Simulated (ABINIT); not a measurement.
# Pt (Fm-3m): electron-phonon coupling, part 3 of 5

Wanted: the coupling constant λ of Pt (Fm-3m) at ambient pressure.

ABINIT 10.8.3; DFT PBE, scalar-relativistic, plane waves, PseudoDojo norm-conserving pseudopotentials.

So far. Step 3 (Relaxation): The volume changes by +3.7 % in this run and stands +3.7 % from the first cell. Step 4 (Ground state): The cell stands at -0.78 GPa: the relaxation ran with a smoothed and higher cutoff, and the difference is a stress of the finite basis. The relaxed cell has a = 3.970 Å (conventional setting).

## 7. Interpolated phonon bands

anaddb transforms the dynamical matrices to force constants and back along the path; points of the mesh come back as solved, but for the sum rule and, in polar crystals, the LO-TO term at Γ; the rest is interpolation.

The input, anaddb.abi:

```
ddb_filepath "all_DDB"
output_file "anaddb.abo"
outdata_prefix "anaddb"
ifcflag 1
ngqpt 4 4 4
nqshft 1
q1shft 0.0 0.0 0.0
asr 1
chneut 0
dipdip 0
dipquad 0
quadquad 0
enunit 0
eivec 0
nph1l 62
qph1l 
    0.0 0.0 0.0 1.0
    0.05 0.0 0.05 1.0
    0.1 0.0 0.1 1.0
    0.15 0.0 0.15 1.0
    0.2 0.0 0.2 1.0
    0.25 0.0 0.25 1.0
    0.3 0.0 0.3 1.0
    0.35 0.0 0.35 1.0
    0.4 0.0 0.4 1.0
    0.45 0.0 0.45 1.0
    0.5 0.0 0.5 1.0
    0.5125 0.025 0.5125 1.0
    0.525 0.05 0.525 1.0
    0.5375 0.075 0.5375 1.0
    0.55 0.1 0.55 1.0
    0.5625 0.125 0.5625 1.0
    0.575 0.15 0.575 1.0
    0.5875 0.175 0.5875 1.0
    0.6 0.2 0.6 1.0
    0.6125 0.225 0.6125 1.0
    0.625 0.25 0.625 1.0
    0.375 0.375 0.75 1.0
    0.3375 0.3375 0.675 1.0
    0.3 0.3 0.6 1.0
    0.2625 0.2625 0.525 1.0
    0.225 0.225 0.45 1.0
    0.1875 0.1875 0.375 1.0
    0.15 0.15 0.3 1.0
    0.1125 0.1125 0.225 1.0
    0.075 0.075 0.15 1.0
    0.0375 0.0375 0.075 1.0
    0.0 0.0 0.0 1.0
    0.05 0.05 0.05 1.0
    0.1 0.1 0.1 1.0
    0.15 0.15 0.15 1.0
    0.2 0.2 0.2 1.0
    0.25 0.25 0.25 1.0
    0.3 0.3 0.3 1.0
    0.35 0.35 0.35 1.0
    0.4 0.4 0.4 1.0
    0.45 0.45 0.45 1.0
    0.5 0.5 0.5 1.0
    0.5 0.475 0.525 1.0
    0.5 0.45 0.55 1.0
    0.5 0.425 0.575 1.0
    0.5 0.4 0.6 1.0
    0.5 0.375 0.625 1.0
    0.5 0.35 0.65 1.0
    0.5 0.325 0.675 1.0
    0.5 0.3 0.7 1.0
    0.5 0.275 0.725 1.0
    0.5 0.25 0.75 1.0
    0.5 0.225 0.725 1.0
    0.5 0.2 0.7 1.0
    0.5 0.175 0.675 1.0
    0.5 0.15 0.65 1.0
    0.5 0.125 0.625 1.0
    0.5 0.1 0.6 1.0
    0.5 0.075 0.575 1.0
    0.5 0.05 0.55 1.0
    0.5 0.025 0.525 1.0
    0.5 0.0 0.5 1.0
```

The input, mrgddb.in:

```
all_DDB
merged
8
dfpt_gammao_DDB
dfpt_qo_DS1_DDB
dfpt_qo_DS2_DDB
dfpt_qo_DS3_DDB
dfpt_qo_DS4_DDB
dfpt_qo_DS5_DDB
dfpt_qo_DS6_DDB
dfpt_qo_DS7_DDB
```

Launch:

```bash
mrgddb < mrgddb.in > mrgddb.log
OMP_NUM_THREADS=1 anaddb anaddb.abi > anaddb.log
```

Numbers of over 12 decimals in the logs are rounded to 6 here.

anaddb.abo, the main output file:

```text
[banners, grids, parts of the stress and lines that vanish by symmetry left out]
-outvars_anaddb: echo values of input variables ----------------------

 Flags :
[...]
Phonon wavevector (reduced coordinates) :  0.00000  0.00000  0.00000
 Phonon energies in Hartree :
[...]
Phonon frequencies in cm-1    :
-  0.000000E+00  0.000000E+00  0.000000E+00
[...]
Phonon wavevector (reduced coordinates) :  0.05000  0.00000  0.05000
 Phonon energies in Hartree :
[...]
Phonon frequencies in cm-1    :
-  1.272781E+01  1.272781E+01  2.941381E+01
[...]
Phonon wavevector (reduced coordinates) :  0.10000  0.00000  0.10000
 Phonon energies in Hartree :
[...]
Phonon frequencies in cm-1    :
-  2.643487E+01  2.643487E+01  5.792551E+01
[...]
Phonon wavevector (reduced coordinates) :  0.15000  0.00000  0.15000
 Phonon energies in Hartree :
[...]
Phonon frequencies in cm-1    :
-  4.159014E+01  4.159014E+01  8.471412E+01
[...]
Phonon wavevector (reduced coordinates) :  0.20000  0.00000  0.20000
 Phonon energies in Hartree :
[...]
Phonon frequencies in cm-1    :
-  5.790294E+01  5.790294E+01  1.090641E+02
  Phonon wavevector (reduced coordinates) :  0.25000  0.00000  0.25000
 Phonon energies in Hartree :
[...]
Phonon frequencies in cm-1    :
-  7.440327E+01  7.440327E+01  1.303453E+02
  Phonon wavevector (reduced coordinates) :  0.30000  0.00000  0.30000
 Phonon energies in Hartree :
[...]
Phonon frequencies in cm-1    :
-  8.976251E+01  8.976251E+01  1.480198E+02
  Phonon wavevector (reduced coordinates) :  0.35000  0.00000  0.35000
 Phonon energies in Hartree :
[...]
Phonon frequencies in cm-1    :
-  1.027002E+02  1.027002E+02  1.617141E+02
  Phonon wavevector (reduced coordinates) :  0.40000  0.00000  0.40000
 Phonon energies in Hartree :
[...]
Phonon frequencies in cm-1    :
-  1.123045E+02  1.123045E+02  1.713050E+02
  Phonon wavevector (reduced coordinates) :  0.45000  0.00000  0.45000
 Phonon energies in Hartree :
[...]
Phonon frequencies in cm-1    :
-  1.181321E+02  1.181321E+02  1.769117E+02
  Phonon wavevector (reduced coordinates) :  0.50000  0.00000  0.50000
 Phonon energies in Hartree :
[...]
Phonon frequencies in cm-1    :
-  1.200745E+02  1.200745E+02  1.787464E+02
  Phonon wavevector (reduced coordinates) :  0.51250  0.02500  0.51250
 Phonon energies in Hartree :
[...]
Phonon frequencies in cm-1    :
-  1.199413E+02  1.201381E+02  1.785130E+02
  Phonon wavevector (reduced coordinates) :  0.52500  0.05000  0.52500
 Phonon energies in Hartree :
[...]
Phonon frequencies in cm-1    :
-  1.195421E+02  1.203422E+02  1.778151E+02
  Phonon wavevector (reduced coordinates) :  0.53750  0.07500  0.53750
 Phonon energies in Hartree :
[...]
Phonon frequencies in cm-1    :
-  1.188778E+02  1.207249E+02  1.766603E+02
[...]
Phonon wavevector (reduced coordinates) :  0.50000  0.17500  0.67500
 Phonon energies in Hartree :
[...]
Phonon frequencies in cm-1    :
-  1.066094E+02  1.321453E+02  1.590074E+02
  Phonon wavevector (reduced coordinates) :  0.50000  0.15000  0.65000
 Phonon energies in Hartree :
[...]
Phonon frequencies in cm-1    :
-  1.091393E+02  1.289268E+02  1.636444E+02
  Phonon wavevector (reduced coordinates) :  0.50000  0.12500  0.62500
 Phonon energies in Hartree :
[...]
Phonon frequencies in cm-1    :
-  1.118549E+02  1.262090E+02  1.678989E+02
  Phonon wavevector (reduced coordinates) :  0.50000  0.10000  0.60000
 Phonon energies in Hartree :
[...]
Phonon frequencies in cm-1    :
-  1.144833E+02  1.239939E+02  1.716130E+02
  Phonon wavevector (reduced coordinates) :  0.50000  0.07500  0.57500
 Phonon energies in Hartree :
[...]
Phonon frequencies in cm-1    :
-  1.167847E+02  1.222769E+02  1.746496E+02
  Phonon wavevector (reduced coordinates) :  0.50000  0.05000  0.55000
 Phonon energies in Hartree :
[...]
Phonon frequencies in cm-1    :
-  1.185665E+02  1.210529E+02  1.768988E+02
  Phonon wavevector (reduced coordinates) :  0.50000  0.02500  0.52500
 Phonon energies in Hartree :
[...]
Phonon frequencies in cm-1    :
-  1.196906E+02  1.203191E+02  1.782805E+02
  Phonon wavevector (reduced coordinates) :  0.50000  0.00000  0.50000
 Phonon energies in Hartree :
[...]
Phonon frequencies in cm-1    :
-  1.200745E+02  1.200745E+02  1.787464E+02
-
```

It took 0.57 s on 1 thread of Arm Neoverse V1, shared host.

This step gave:

```yaml
lowest_frequency_on_the_path: 0 cm⁻¹
```

Anaddb. The phonon branches at the labelled points (cm⁻¹):

| point | branch 1 | branch 2 | branch 3 |
| --- | --- | --- | --- |
| Γ | 0 | 0 | 0 |
| halfway | 74 | 74 | 130 |
| X | 120 | 120 | 179 |
| halfway | 117 | 122 | 173 |
| U | 107 | 133 | 157 |
| jump to K | 107 | 133 | 157 |
| halfway | 52 | 78 | 142 |
| Γ | 0 | 0 | 0 |
| halfway | 52 | 52 | 127 |
| L | 88 | 88 | 184 |
| halfway | 93 | 114 | 168 |
| W | 103 | 144 | 144 |
| halfway | 112 | 126 | 168 |
| X | 120 | 120 | 179 |

The phonon branches as a text plot (rows in cm⁻¹):

```
    180 |           ***                         *****          **
    173 |         **   *                       *     *        *
    165 |        *      *                     *       **     *
    157 |                **  ***                        *   *
    150 |       *           *                *             *
    142 |                  *    *                        ***
    134 |                 *                             *   *
    127 |      *        **  *               *          *     **
    119 |           ****         *                             **
    111 |    **   **    **   **                       *      **
    104 |        *        *                *         *   ****
     96 |                  *   *  **                * ***
     88 |   *   *           *                   ******
     81 |                       *         *    *
     73 |      *             **               *
     65 |                      *    *        *
     58 |  * **                  *       *
     50 |                       *           *
     42 |   *                    ***       *
     35 |                            *
     27 | **                      ***   * *
     19 |                           *    *
     12 | *                          *  *
      4 |*                            **
         Γ           X  U|K            Γ         L        W     X
```

All branches are real along the path.

## 8. Sums over the zone

Sums over the zone need many more wavevectors than were solved, so the interpolation is sampled on a dense mesh.

The input, anaddb.abi:

```
ddb_filepath "all_DDB"
output_file "anaddb.abo"
outdata_prefix "anaddb"
ifcflag 1
ngqpt 4 4 4
nqshft 1
q1shft 0.0 0.0 0.0
asr 1
chneut 0
dipdip 0
dipquad 0
quadquad 0
prtdos 2
ng2qpt 20 20 20
dosdeltae 4.5563e-06
ntemper 11
temperinc 100.0
tempermin 0.0
```

Launch:

```bash
OMP_NUM_THREADS=1 anaddb anaddb.abi > anaddb.log
```

anaddb.abo, the main output file:

```text
[banners, grids, parts of the stress and lines that vanish by symmetry left out]
-outvars_anaddb: echo values of input variables ----------------------

 Flags :
     ifcflag         1
 Miscellaneous information :
         asr         1
      chneut         0
 Interatomic Force Constants Inputs :
      dipdip         0
     dipquad         0
    quadquad         0
      ifcana         0
      ifcout         0
 Description of grid 1 :
        brav         1
       ngqpt         4         4         4
      nqshft         1
      q1shft
                     0.00000000E+00  0.00000000E+00  0.00000000E+00
 Phonon DOS information :
   dosdeltae  4.55630000E-06
    dossmear  4.55633525E-06
 Description of grid 2 (Fourier interp. or BZ sampling):
      ng2qpt        20        20        20
      ngrids         4
      q2shft         0.00000000E+00  0.00000000E+00  0.00000000E+00

================================================================================

 read the DDB information and perform some checks

  ==== Info on the Cryst% object ====
 Real(R)+Recip(G) space primitive vectors, cartesian coordinates (Bohr,Bohr^-1):
 R(1)=  0.0000000  3.7507196  3.7507196  G(1)= -0.1333078  0.1333078  0.1333078
 R(2)=  3.7507196  0.0000000  3.7507196  G(2)=  0.1333078 -0.1333078  0.1333078
 R(3)=  3.7507196  3.7507196  0.0000000  G(3)=  0.1333078  0.1333078 -0.1333078
 Unit cell volume ucvol=  1.0552948E+02 bohr^3
 Angles (23,13,12)=  6.00000000E+01  6.00000000E+01  6.00000000E+01 degrees
 Time-reversal symmetry is present
 Reduced atomic positions [iatom, xred, symbol]:
    1)    0.0000000  0.0000000  0.0000000  Pt

 DDB file with 8 blocks has been read.

================================================================================

 Calculation of the interatomic forces

       Homogeneous q point set in the B.Z.
 Grid q points  :       64
  1)   0.00000000E+00  0.00000000E+00  0.00000000E+00
  2)   2.50000000E-01  0.00000000E+00  0.00000000E+00
  3)   5.00000000E-01  0.00000000E+00  0.00000000E+00
  4)  -2.50000000E-01  0.00000000E+00  0.00000000E+00
  5)   0.00000000E+00  2.50000000E-01  0.00000000E+00
  6)   2.50000000E-01  2.50000000E-01  0.00000000E+00
  7)   5.00000000E-01  2.50000000E-01  0.00000000E+00
  8)  -2.50000000E-01  2.50000000E-01  0.00000000E+00
  9)   0.00000000E+00  5.00000000E-01  0.00000000E+00
 10)   2.50000000E-01  5.00000000E-01  0.00000000E+00
 11)   5.00000000E-01  5.00000000E-01  0.00000000E+00
 12)  -2.50000000E-01  5.00000000E-01  0.00000000E+00
 13)   0.00000000E+00 -2.50000000E-01  0.00000000E+00
 14)   2.50000000E-01 -2.50000000E-01  0.00000000E+00
[...]
58)   2.50000000E-01  5.00000000E-01 -2.50000000E-01
 59)   5.00000000E-01  5.00000000E-01 -2.50000000E-01
 60)  -2.50000000E-01  5.00000000E-01 -2.50000000E-01
 61)   0.00000000E+00 -2.50000000E-01 -2.50000000E-01
 62)   2.50000000E-01 -2.50000000E-01 -2.50000000E-01
 63)   5.00000000E-01 -2.50000000E-01 -2.50000000E-01
 64)  -2.50000000E-01 -2.50000000E-01 -2.50000000E-01

 The interatomic forces have been obtained

================================================================================

 Calculation of phonon density of states

 Average speed of sound partial sums:     0.9649158559E-03 (at units)
-                                   =           2.1109 [km/s]

 Debye frequency from partial sums:     0.7958816722E-03 (Ha)
-                                 =     0.5236649841E+01 (THz)
-Debye temperature from partial sums:     0.2513195548E+03 (K)

 Average speed of sound:     0.7787459193E-03 (at units)
-                      =           1.7037 [km/s]

 Debye frequency from DOS:     0.6423250283E-03 (Ha)
-                        =     0.4226295660E+01 (THz)
-Debye temperature from DOS:     0.2028302017E+03 (K)

-
```

The job ended after 0.66 s (1 thread).

Read from the output:

| Quantity | Value |
| --- | --- |
| share of modes beyond 3i cm⁻¹ on the dense interpolated mesh | 0 |
| zero-point energy per atom | 21 meV |
| heat capacity at 300 K | 24.28 J/(mol atoms K) |
| vibrational entropy at 300 K | 42.30 J/(mol atoms K) |

Tetrahedra. Phonon density of states against wavenumber; read off at these points:

wavenumber (cm⁻¹), phonon density of states (1/cm⁻¹/cell) and a bar:
```
      0.0     0.0000 
      5.0     0.0001 
     10.0     0.0004 
     15.0     0.0009 #
     20.0     0.0019 #
     25.0     0.0024 ##
     30.0     0.0034 ##
     35.0     0.0043 ###
     40.0     0.0056 ####
     45.0     0.0065 #####
     50.0     0.0079 #####
     55.0     0.0092 ######
     60.0     0.0109 ########
     65.0     0.0129 #########
     70.0     0.0152 ###########
     75.0     0.0183 #############
     80.0     0.0223 ###############
     85.0     0.0296 #####################
     88.0     0.0409 ############################
     90.0     0.0400 ############################
     95.0     0.0390 ###########################
    100.0     0.0381 ##########################
    105.0     0.0307 #####################
    110.0     0.0260 ##################
    115.0     0.0234 ################
    120.0     0.0223 ################
    125.0     0.0192 #############
    130.0     0.0163 ###########
    135.0     0.0139 ##########
    140.0     0.0080 ######
    145.0     0.0057 ####
    150.0     0.0158 ###########
    155.0     0.0255 ##################
    160.0     0.0391 ###########################
    165.0     0.0431 ##############################
    170.0     0.0230 ################
    175.0     0.0130 #########
    180.0     0.0049 ###
    185.0     0.0000
```

Harmonic thermodynamic functions per atom, summed over the density of states scaled to three modes an atom; melting is ignored. Thermodynamic functions:

```csv
T (K),F_vib (meV/atom),S (J/mol-atom/K),C_V (J/mol-atom/K)
0,21,0,0
50,20.01,6.172,11.64
100,13.83,17.34,19.87
200,-12.74,32.59,23.49
300,-51.86,42.3,24.28
400,-99.51,49.33,24.57
500,-153.6,54.82,24.7
600,-212.8,59.34,24.77
700,-276.3,63.16,24.82
800,-343.6,66.47,24.85
900,-414,69.4,24.87
1000,-487.3,72.02,24.88
```

At 300 K the heat capacity has reached 97 % of the Dulong-Petit value.

## 9. Levels on a dense mesh

The coupling is a sum over pairs of states at the Fermi level and needs a much denser mesh than the density does.

The input, nscf.abi:

```
# bands on a dense mesh
iscf -2
getden_filepath "gso_DEN"
tolwfr 1.0d-16
nbdbuf 2
prtwf 1

# basis, mesh and filling
ecut 38.0
ngkpt 36 36 36
nshiftk 1
shiftk 0.0 0.0 0.0
istwfk *1
occopt 7
tsmear 0.01
nband 15
nstep 100
diemac 1000000.0
prtebands 0
prtgsr 0

# cell and atoms
acell 5.304318594 5.304318594 5.304318594
rprim 
    0.0 0.7071067812 0.7071067812
    0.7071067812 0.0 0.7071067812
    0.7071067812 0.7071067812 0.0
ntypat 1
znucl 78
natom 1
typat 1
xred 
    0.0 0.0 0.0
pp_dirpath "./pseudo"
pseudos "Pt.upf"
```

Launch:

```bash
OMP_NUM_THREADS=1 mpirun -n 16 abinit nscf.abi > nscf.log
```

nscf.abo, the main output file:

```text
[banners, grids, parts of the stress and lines that vanish by symmetry left out]
- input  file    -> nscf.abi
- output file    -> nscf.abo
- root for input  files -> nscfi
[...]
Symmetries : space group Fm -3 m (#225); Bravais cF (face-center cubic)
[...]
mpw =        1243          nfft =       27000          nkpt =        1240
[...]
== DATASET  1 ==================================================================
[...]
cutoff_energies: {ecut:  38.0, pawecutdg:  -1.0, }
[...]
-outvars: echo values of variables after computation
            acell      5.3043185940E+00  5.3043185940E+00  5.3043185940E+00 Bohr
================================================================================
```

Elapsed: 37 s, on 16 MPI ranks.

(Part 3 of 5 ends here.)

[Host names and launcher messages were left out of these logs when they were recorded.]

[Logs are printed without paths, hosts, clocks, repeated set-up lines and the standing remarks that a program may print on its own settings, such as how far it seeks lower states.]

[Hosts, paths, dates, database ids (printed as entryN), source tags and the programs' standing remarks are cut or masked in the printed files.]
